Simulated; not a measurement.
**Mg_V in LiMgVO4 (Cmcm): charge-transition levels and formation energies**

Wanted: the transition levels of a antisite in LiMgVO4 (Cmcm), from a cell of 56 host atoms with 1 V taken out and 1 Mg put in.

Method: place-levels on PBEsol runs: charge-transition levels and formation energies with image-charge correction and potential alignment at the atomic sites.

### Step 1. The structure

The cell holds 56 atoms: 8 Li, 9 Mg, 7 V and 32 O. Its edges and angles: a = 10.594 Å, b = 8.385 Å, c = 10.248 Å, α = 68.5°, β = 47.4°, γ = 64.1°. It derives from LiMgVO4 (space group Cmcm). Nearest the centre at fractional (0.698, 0.552, 0.448): Mg23 at 0.00 Å, O39 at 1.68 Å, O44 at 1.68 Å, O52 at 1.75 Å, O31 at 1.75 Å, Li7 at 2.64 Å, Li2 at 3.12 Å, Li3 at 3.12 Å.

The host's dielectric constants go in as inputs: (3.63, 3.69, 3.60) for the electrons alone, (12.15, 8.58, 7.38) with the ions, from a response run on this crystal (DFPT, PBEsol) at that run's own cell.

The cell's shortest repeat is 8.4 Å.

### Step 2. The runs of each charge state

Levels follow from differences of total energies between charge states, each relaxed by itself.

Random displacements of about 0.05 Å break the site symmetry at the start, so that the relaxation can reach a distorted minimum if there is one. Forces are taken at one point at (¼, ¼, ¼). The cell holds 3 electrons more than the neutral one, with a uniform background that keeps it neutral on the whole.

The sampling was tested on the host first: at the k-points planned (1x1x1 shifted 0.25 0.25 0.25) its energy lies 0.001 eV an atom from the dense-mesh value, under the bound of 0.02 eV set for this test; that bounds the host's error, not the defect's.

One of the inputs; charge, spin and start change from state to state.

The input, qm3.relax/input.yaml:

```yaml
crystal:
  lattice:
    - [0.0, 8.5717248, 6.22503206]
    - [5.61714234, 0.0, 6.22503206]
    - [5.61714234, 8.5717248, 0.0]
  atoms:
    - { symbol: Li, position: [0.4561773, 0.2938227, 0.2061773] }
    - { symbol: Li, position: [0.4561773, 0.2938227, 0.7061773] }
    - { symbol: Li, position: [0.9561773, 0.7938227, 0.2061773] }
[... 1 atom line left out ...]
    - { symbol: Li, position: [0.0438227, 0.2061773, 0.2938227] }
[... 1 atom line left out ...]
    - { symbol: Li, position: [0.5438227, 0.7061773, 0.2938227] }
    - { symbol: Li, position: [0.5438227, 0.7061773, 0.7938227] }
    - { symbol: Mg, position: [0.0, 0.5, 0.0] }
    - { symbol: Mg, position: [0.0, 0.5, 0.5] }
[... 1 atom line left out ...]
    - { symbol: Mg, position: [0.5, 0.0, 0.5] }
[... 1 atom line left out ...]
    - { symbol: Mg, position: [0.25, 0.75, 0.75] }
    - { symbol: Mg, position: [0.75, 0.25, 0.25] }
    - { symbol: Mg, position: [0.75, 0.25, 0.75] }
[... 6 atom lines left out ...]
    - { symbol: V, position: [0.69765624, 0.55234376, 0.44765624] }
[... 2 atom lines left out ...]
    - { symbol: O, position: [0.35567399, 0.61446977, 0.88553023] }
    - { symbol: O, position: [0.85567399, 0.11446977, 0.38553023] }
[... 3 atom lines left out ...]
    - { symbol: O, position: [0.75754378, 0.49245622, 0.26235582] }
[... 7 atom lines left out ...]
    - { symbol: O, position: [0.86446977, 0.60567399, 0.39432601] }
[... 4 atom lines left out ...]
    - { symbol: O, position: [0.64432601, 0.38553023, 0.61446977] }
[... 7 atom lines left out ...]
    - { symbol: O, position: [0.51235582, 0.73764418, 0.50754378] }
    - { symbol: O, position: [0.13553023, 0.39432601, 0.10567399] }
[... 2 atom lines left out ...]
    - { symbol: O, position: [0.63553023, 0.89432601, 0.60567399] }
  supercell: [1, 1, 1]
  defects: [{ substitution: { at: 22, symbol: Mg } }]
total_charge: -3
basis:
  ecutwfc: 420
  xc_grid: 2
hamiltonian:
  xc: pbesol
kpoints:
  mp_grid: { grid: [1, 1, 1], shift: [0.25, 0.25, 0.25] }
scf:
  occupations: { method: fixed }
  max_iter: 60
output:
  forces: true
  charged_corrections: { epsilon: [3.63, 3.69, 3.6], static_epsilon: [12.15, 8.58, 7.38] }
relax:
  f_tol: 0.02
  max_steps: 80
  random_displacement: { amplitude: 0.05, seed: 8361 }
checkpoint:
  write: "../qm3.relax.run"
  compress: false
  write_wavefunctions: true
  write_every: 100000
```

Launch:

```bash
dft run input.yaml --threads 4 --pin off --max-ram 7536MiB --backend cpu --events-out ev --progress --plain --runs-dir out
```

Defect states can disperse in a cell of this size, so the energy is taken again at a 2×2×2 shifted mesh, on the relaxed structure.

The run of this state that the levels use, under PBEsol:

The input, qm3.point/input.yaml:

```yaml
crystal:
  checkpoint: "../qm3.relax.run"
  host: checkpoint
total_charge: -3
basis:
  ecutwfc: 420
  xc_grid: 2
hamiltonian:
  xc: pbesol
kpoints:
  mp_grid: { grid: [2, 2, 2], shift: [0.5, 0.5, 0.5] }
scf:
  occupations: { method: fermi_dirac, width: 0.01 }
  max_iter: 60
output:
  forces: true
  eigenvalues: true
  charged_corrections:
    epsilon: [3.63, 3.69, 3.6]
    static_epsilon: [12.15, 8.58, 7.38]
    defect_position: [0.697656, 0.552344, 0.447656]
  eigenstates: { localisation: true }
  populations: true
checkpoint:
  read: "../qm3.relax.run"
  write: "../qm3.point.run"
  compress: false
  write_wavefunctions: false
  write_every: 100000
```

Relaxations under PBEsol at one point at (¼, ¼, ¼); times on 4 threads of Arm Neoverse V1, shared host:

| charge | moment (μB) | occupations | outcome | steps | largest displacement against the far atoms (Å) | time |
| --- | --- | --- | --- | --- | --- | --- |
| −3 | 0 | fixed | converged | 12 | 1.01 | 96 s |
| −2 | 1 | fixed | converged | 14 | 0.91 | 5.2 min |
| −1 | 0 | fixed | converged | 7 | 0.25 | 79 s |
| 0 | 1 | fixed | converged | 10 | 0.29 | 3.3 min |
| −1 | 2 | fixed | converged | 7 | 0.25 | 2.1 min |

Single points under PBEsol at a 2×2×2 shifted mesh; times on 4 threads of Arm Neoverse V1, shared host:

| charge | moment (μB) | occupations | outcome | time |
| --- | --- | --- | --- | --- |
| −3 | 0 | fermi-dirac | converged | 44 s |
| −2 | 1 | fermi-dirac | converged | 2.2 min |
| −1 | 0 | fermi-dirac | converged | 74 s |
| 0 | 1 | fermi-dirac | converged | 2 min |
| −1 | 2 | fermi-dirac | converged | 2.1 min |

Distances (Å) from Mg23 to the nearest atoms after relaxation with PBEsol:

| charge | moment (μB) | 1. | 2. | 3. | 4. | 5. | 6. |
| --- | --- | --- | --- | --- | --- | --- | --- |
| −3 | 0 | O 1.89 | O 1.89 | O 1.89 | O 1.89 | Li 2.38 | Li 2.38 |
| −2 | 1 | O 1.88 | O 1.91 | O 1.91 | O 1.94 | Li 2.49 | Li 2.50 |
| −1 | 0 | O 1.92 | O 1.92 | O 1.92 | O 1.92 | Li 2.55 | Li 3.14 |
| −1 | 2 | O 1.90 | O 1.90 | O 1.93 | O 1.93 | Li 2.51 | Li 3.18 |
| 0 | 1 | O 1.92 | O 1.92 | O 1.93 | O 1.93 | Li 2.71 | Li 3.19 |

### Step 3. Levels against the band edges, PBEsol

A charged cell interacts with its images and the background, and its potential has another zero than the host's. place-levels removes the first by a point-charge model, screened by the static dielectric constant since the ions have relaxed around the charge, and the second by comparing potentials at atoms far from the defect.

The host is a run of the defect-free crystal in the same cutoffs, grids and k-points, so that basis and sampling errors cancel in part in the differences. Its band edges come from a run of the primitive cell that searches the zone for them. The host is run in a cell of 28 atoms on a matching mesh. Chemical potentials are energies per atom of V (bcc) and Mg (hcp), run with the same functional and cutoff.

The input, levels.point.yaml:

```yaml
host:
  run: host.point.run
  levels_from: { run: edges.point.run }
states: [qm3.point.run, qm2_M1.point.run, qm1.point.run, q0_M1.point.run, qm1_M2.point.run]
geometry_from:
  qm3.point.run: qm3.relax.run
  qm2_M1.point.run: qm2_M1.relax.run
  qm1.point.run: qm1.relax.run
  q0_M1.point.run: q0_M1.relax.run
  qm1_M2.point.run: qm1_M2.relax.run
  host.point.run: host.relax.run
chemical_potentials:
  V:
    energy: -2885.290595
    dataset: "<sha256 of the dataset>"
  Mg:
    energy: -1912.053531
    dataset: "<sha256 of the dataset>"
epsilon: [3.63, 3.69, 3.6]
static_epsilon: [12.15, 8.58, 7.38]
vertical:
  - { from: qm3.point.run, to: qm3.point_neutral.run }
  - { from: qm2_M1.point.run, to: qm2_M1.point_neutral.run }
  - { from: qm1.point.run, to: qm1.point_neutral.run }
  - { from: qm1_M2.point.run, to: qm1_M2.point_neutral.run }
```

Launch:

```bash
dft place-levels levels.point.yaml -- --threads 4 --pin off --max-ram 7536MiB
```

Numbers of over 12 decimals in the logs are rounded to 6 here.

The log of the run:

```text
[... repeated set-up lines and file paths are left out, and long positions are rounded to six places ...]
(0/-1) 0.564 eV above the valence edge, 2.850 eV under the conduction edge
(-1/-2) 1.626 eV above the valence edge, 1.788 eV under the conduction edge
(-2/-3) 2.337 eV above the valence edge, 1.077 eV under the conduction edge
formation energy of charge 0: +8.595 eV with the Fermi level at the valence edge
formation energy of charge -1: +9.160 eV with the Fermi level at the valence edge
formation energy of charge -2: +10.786 eV with the Fermi level at the valence edge
formation energy of charge -3: +13.123 eV with the Fermi level at the valence edge
vertical -3 to 0: no energy, since no alignment is typed
  the change from vertical[0].from (qm3.point.run) to vertical[0].to (qm3.point_neutral.run): by its potential at epsilon [3.63, 3.69, 3.6] it stands at 0.729 0.526 0.473, with an rms radius of about 2.9 Å (1.7 1.7 1.7 Å across the planes of the cell's [...]
vertical -2 to 0: no energy, since no alignment is typed
  the change from vertical[1].from (qm2_M1.point.run) to vertical[1].to (qm2_M1.point_neutral.run): by its potential at epsilon [3.63, 3.69, 3.6] it stands at 0.709 0.536 0.466, with an rms radius of about 2.9 Å (1.8 1.8 1.5 Å across the planes of the cell's [...]
vertical -1 to 0: no energy, since no alignment is typed
  the change from vertical[2].from (qm1.point.run) to vertical[2].to (qm1.point_neutral.run): by its potential at epsilon [3.63, 3.69, 3.6] it stands at 0.713 0.536 0.463, with an rms radius of about 2.5 Å (1.4 1.4 1.4 Å across the planes of the cell's [...]
vertical -1 to 0: no energy, since no alignment is typed
  the change from vertical[3].from (qm1_M2.point.run) to vertical[3].to (qm1_M2.point_neutral.run): by its spins about the atoms it stands at 0.616 0.634 0.370, with an rms radius of about 2.7 Å (1.6 1.6 1.6 Å across the planes of the cell's vectors); [...]
  edges by pbesol of host.levels_from (edges.point.run), its mesh sampled to repeats of 30.74 Å (the valence edge +0.114 eV and the conduction edge -0.045 eV from those of the host's own run), gap 3.414 eV; the host is sampled to repeats of 16.77 Å
  the defect's cells are sampled to repeats of 16.77 Å, like sampling
  charge 0: +0.000 eV for its dipole among its images, +0.000 omitted
  charge -1: -57023.6626 eV with its correction of +0.459 eV, at epsilon [12.15, 8.58, 7.38], aligned at sites: -0.1922 eV, mean over 26 atomic sites at or beyond 4.19 Å from the defect at [0.6977, 0.5523, 0.4477], with +0.005087 for the charge's moments and [...]
  charge -2: -57016.7294 eV with its correction of +1.357 eV, at epsilon [12.15, 8.58, 7.38], aligned at sites: -0.1452 eV, mean over 26 atomic sites at or beyond 4.19 Å from the defect at [0.6977, 0.5523, 0.4477], with -0.010148 for the charge's moments and [...]
  states[1] (qm2_M1.point.run): levels filled in part (TS 0.002 eV): its energy is of no whole electron's
  charge -3: -57009.0856 eV with its correction of +2.611 eV, at epsilon [12.15, 8.58, 7.38], aligned at sites: -0.0700 eV, mean over 26 atomic sites at or beyond 4.19 Å from the defect at [0.6977, 0.5523, 0.4477], with +0.000000 for the charge's moments and [...]
  charge -1: states[2] (qm1.point.run) stands 0.646 eV higher, with a moment of 0.00 μB against 2.00
  states[2] (qm1.point.run): levels filled in part (TS 0.006 eV): its energy is of no whole electron's
  of states[3] (q0_M1.point.run): its alignment with the host at atomic sites is doubtful: the mean over the far sites moves by -0.1273 eV from their farther parts to their nearer, more than 0.05 eV. [...]
  of states[4] (qm1_M2.point.run): it parts from the run at its places by a charge that spreads by about 1.6 Å along one vector (1.3 Å or more is wide), by the spins about the atoms, where the cell does not tell a trapped carrier from a band state. [...]
  of states[1] (qm2_M1.point.run): it parts from the run at its places by a charge that spreads by about 1.8 Å along one vector (1.3 Å or more is wide), by its potential at epsilon [3.63, 3.69, 3.6], taken for that of held ions (one typed too small widens [...]
  of states[0] (qm3.point.run): it parts from the run at its places by a charge that spreads by about 1.7 Å along one vector (1.3 Å or more is wide), by its potential at epsilon [3.63, 3.69, 3.6], taken for that of held ions (one typed too small widens it), [...]
  of states[2] (qm1.point.run): it parts from the run at its places by a charge that spreads by about 1.4 Å along one vector (1.3 Å or more is wide), by its potential at epsilon [3.63, 3.69, 3.6], taken for that of held ions (one typed too small widens it), [...]
  of vertical[0].from (qm3.point.run): its displacements don't fall off away from the defect: farther atoms stand 0.061 Å off the host's places. [...]
  vertical[0].to (qm3.point_neutral.run): levels filled in part (TS 0.002 eV): its energy is of no whole electron's
  of vertical[0].to (qm3.point_neutral.run): its displacements don't fall off away from the defect: farther atoms stand 0.061 Å off the host's places. [...]
  vertical[1].from (qm2_M1.point.run): levels filled in part (TS 0.002 eV): its energy is of no whole electron's
  of vertical[1].from (qm2_M1.point.run): its displacements don't fall off away from the defect: farther atoms stand 0.051 Å off the host's places. [...]
  vertical[1].to (qm2_M1.point_neutral.run): levels filled in part (TS 0.003 eV): its energy is of no whole electron's
  of vertical[1].to (qm2_M1.point_neutral.run): its displacements don't fall off away from the defect: farther atoms stand 0.051 Å off the host's places. [...]
  vertical[2].from (qm1.point.run): levels filled in part (TS 0.006 eV): its energy is of no whole electron's
  of vertical[2].from (qm1.point.run): its displacements don't fall off away from the defect: farther atoms stand 0.02 Å off the host's places. [...]
  vertical[2].to (qm1.point_neutral.run): levels filled in part (TS 0.004 eV): its energy is of no whole electron's
  of vertical[2].to (qm1.point_neutral.run): its displacements don't fall off away from the defect: farther atoms stand 0.02 Å off the host's places. [...]
  of vertical[3].from (qm1_M2.point.run): its displacements don't fall off away from the defect: farther atoms stand 0.026 Å off the host's places. [...]
  vertical[3].to (qm1_M2.point_neutral.run): levels filled in part (TS 0.004 eV): its energy is of no whole electron's
  of vertical[3].to (qm1_M2.point_neutral.run): its displacements don't fall off away from the defect: farther atoms stand 0.026 Å off the host's places. [...]
```

Wall time 0.6 s (4 threads of Arm Neoverse V1, shared host).

Under PBEsol the gap is 3.41 eV, (0/−1) 0.56, (−1/−2) 1.63, (−2/−3) 2.34 eV.

Levels between the charges placed, in eV above the valence top:

|  | gap (eV) | (0/−1) | (−1/−2) | (−2/−3) |
| --- | --- | --- | --- | --- |
| PBEsol | 3.41 | 0.56 | 1.63 | 2.34 |

Corrections by state:

| charge | moment (μB) | image terms and alignment (eV) | band filling (eV) | ε used | over the lowest of its charge, as the program ranks them, band filling apart (eV) |
| --- | --- | --- | --- | --- | --- |
| 0 | 1.0 | 0.000 | - | - | 0.000 |
| −1 | 2.0 | 0.459 | - | principal values (7.38, 8.58, 12.15) | 0.000 |
| −2 | 1.0 | 1.357 | - | principal values (7.38, 8.58, 12.15) | 0.000 |
| −3 | 0.0 | 2.611 | - | principal values (7.38, 8.58, 12.15) | 0.000 |
| −1 | 0.0 | 0.486 | - | principal values (7.38, 8.58, 12.15) | 0.646 |

The charged structures listed were also run neutral, and place-levels reads from each pair, by the potential or the spins, how wide the charge is by which they differ; that can be the carrier of either run.

| charge | rms radius (Å) | spread where it is widest against the cell (Å) | wide from (Å) | reading |
| --- | --- | --- | --- | --- |
| −1 | 2.7 | 1.56 | 1.30 | wide |
| −2 | 2.9 | 1.78 | 1.30 | wide |
| −3 | 2.9 | 1.70 | 1.30 | wide |

The neutral runs of these pairs need not share the spin of the lowest neutral state, and very wide values only mean spread over the cell.

From the program's caveats on the states, each cut to its opening words:

- charge 0 (1 μB): its alignment with the host at atomic sites is doubtful: the mean over the far sites moves by -0.1273 eV from their farther parts to their nearer, more than [...]
- charge 0 (1 μB): its displacements don't fall off away from the defect: farther atoms stand 0.024 Å off the host's places
- charge −1 (2 μB): it parts from the run at its places by a charge that spreads by about 1.6 Å along one vector (1.3 Å or more is wide), by the spins about the atoms, where the [...]
- charge −1 (2 μB): its alignment with the host at atomic sites is doubtful: the mean over the far sites moves by -0.1026 eV from their farther parts to their nearer, more than [...]
- charge −1 (2 μB): its displacements don't fall off away from the defect: farther atoms stand 0.026 Å off the host's places
- charge −2 (1 μB): it parts from the run at its places by a charge that spreads by about 1.8 Å along one vector (1.3 Å or more is wide), by its potential at epsilon [3.63, 3.69, [...]
- charge −2 (1 μB): its alignment with the host at atomic sites is doubtful: the mean over the far sites moves by -0.0852 eV from their farther parts to their nearer, more than [...]
- charge −2 (1 μB): its displacements don't fall off away from the defect: farther atoms stand 0.051 Å off the host's places
- charge −3: it parts from the run at its places by a charge that spreads by about 1.7 Å along one vector (1.3 Å or more is wide), by its potential at epsilon [3.63, 3.69, [...]
- charge −3: its alignment with the host at atomic sites is doubtful: the mean over the far sites moves by -0.0607 eV from their farther parts to their nearer, more than [...]
- charge −3: its displacements don't fall off away from the defect: farther atoms stand 0.061 Å off the host's places
- charge −1: it parts from the run at its places by a charge that spreads by about 1.4 Å along one vector (1.3 Å or more is wide), by its potential at epsilon [3.63, 3.69, [...]
- charge −1: its alignment with the host at atomic sites is doubtful: the mean over the far sites moves by -0.0931 eV from their farther parts to their nearer, more than [...]
- charge −1: its displacements don't fall off away from the defect: farther atoms stand 0.02 Å off the host's places

Chemical potentials of the elements' reference phases, run alike. Formation energy by charge state (elemental references; gap 3.41 eV):

| charge | at valence top (eV) | at conduction bottom (eV) | correction included (eV) |
| --- | --- | --- | --- |
| 0 | 8.60 | 8.60 | 0.00 |
| −1 | 9.16 | 5.75 | 0.46 |
| −2 | 10.79 | 3.96 | 1.36 |
| −3 | 13.12 | 2.88 | 2.61 |

Fermi level (eV), lowest formation energy (eV) and a bar from the least value:
```
     0.00       8.60 ##############################
     0.31       8.60 ##############################
     0.62       8.54 ##############################
     0.93       8.23 ############################
     1.24       7.92 ##########################
     1.55       7.61 #########################
     1.86       7.06 ######################
     2.17       6.44 ###################
     2.48       5.67 ###############
     2.79       4.74 ##########
     3.10       3.81 #####
     3.41       2.88
```

(Part 1 of 2 ends here.)

[Logs are printed without paths, hosts, clocks, repeated set-up lines and the standing remarks that a program may print on its own settings, such as how far it seeks lower states.]

[Hosts, paths, dates, database ids (printed as entryN), source tags and the programs' standing remarks are cut or masked in the printed files.]

[Where a table of states has a column of steps, it counts the stored structures, which are thinned; the runs took as many ionic steps or more.]

[A defect's name tells the site on which it was built; relaxed atoms can leave that site.]

[For some hosts the program warned that the k-mesh of the response run may be too coarse for force constants and the static dielectric constant; such warnings are not shown here.]
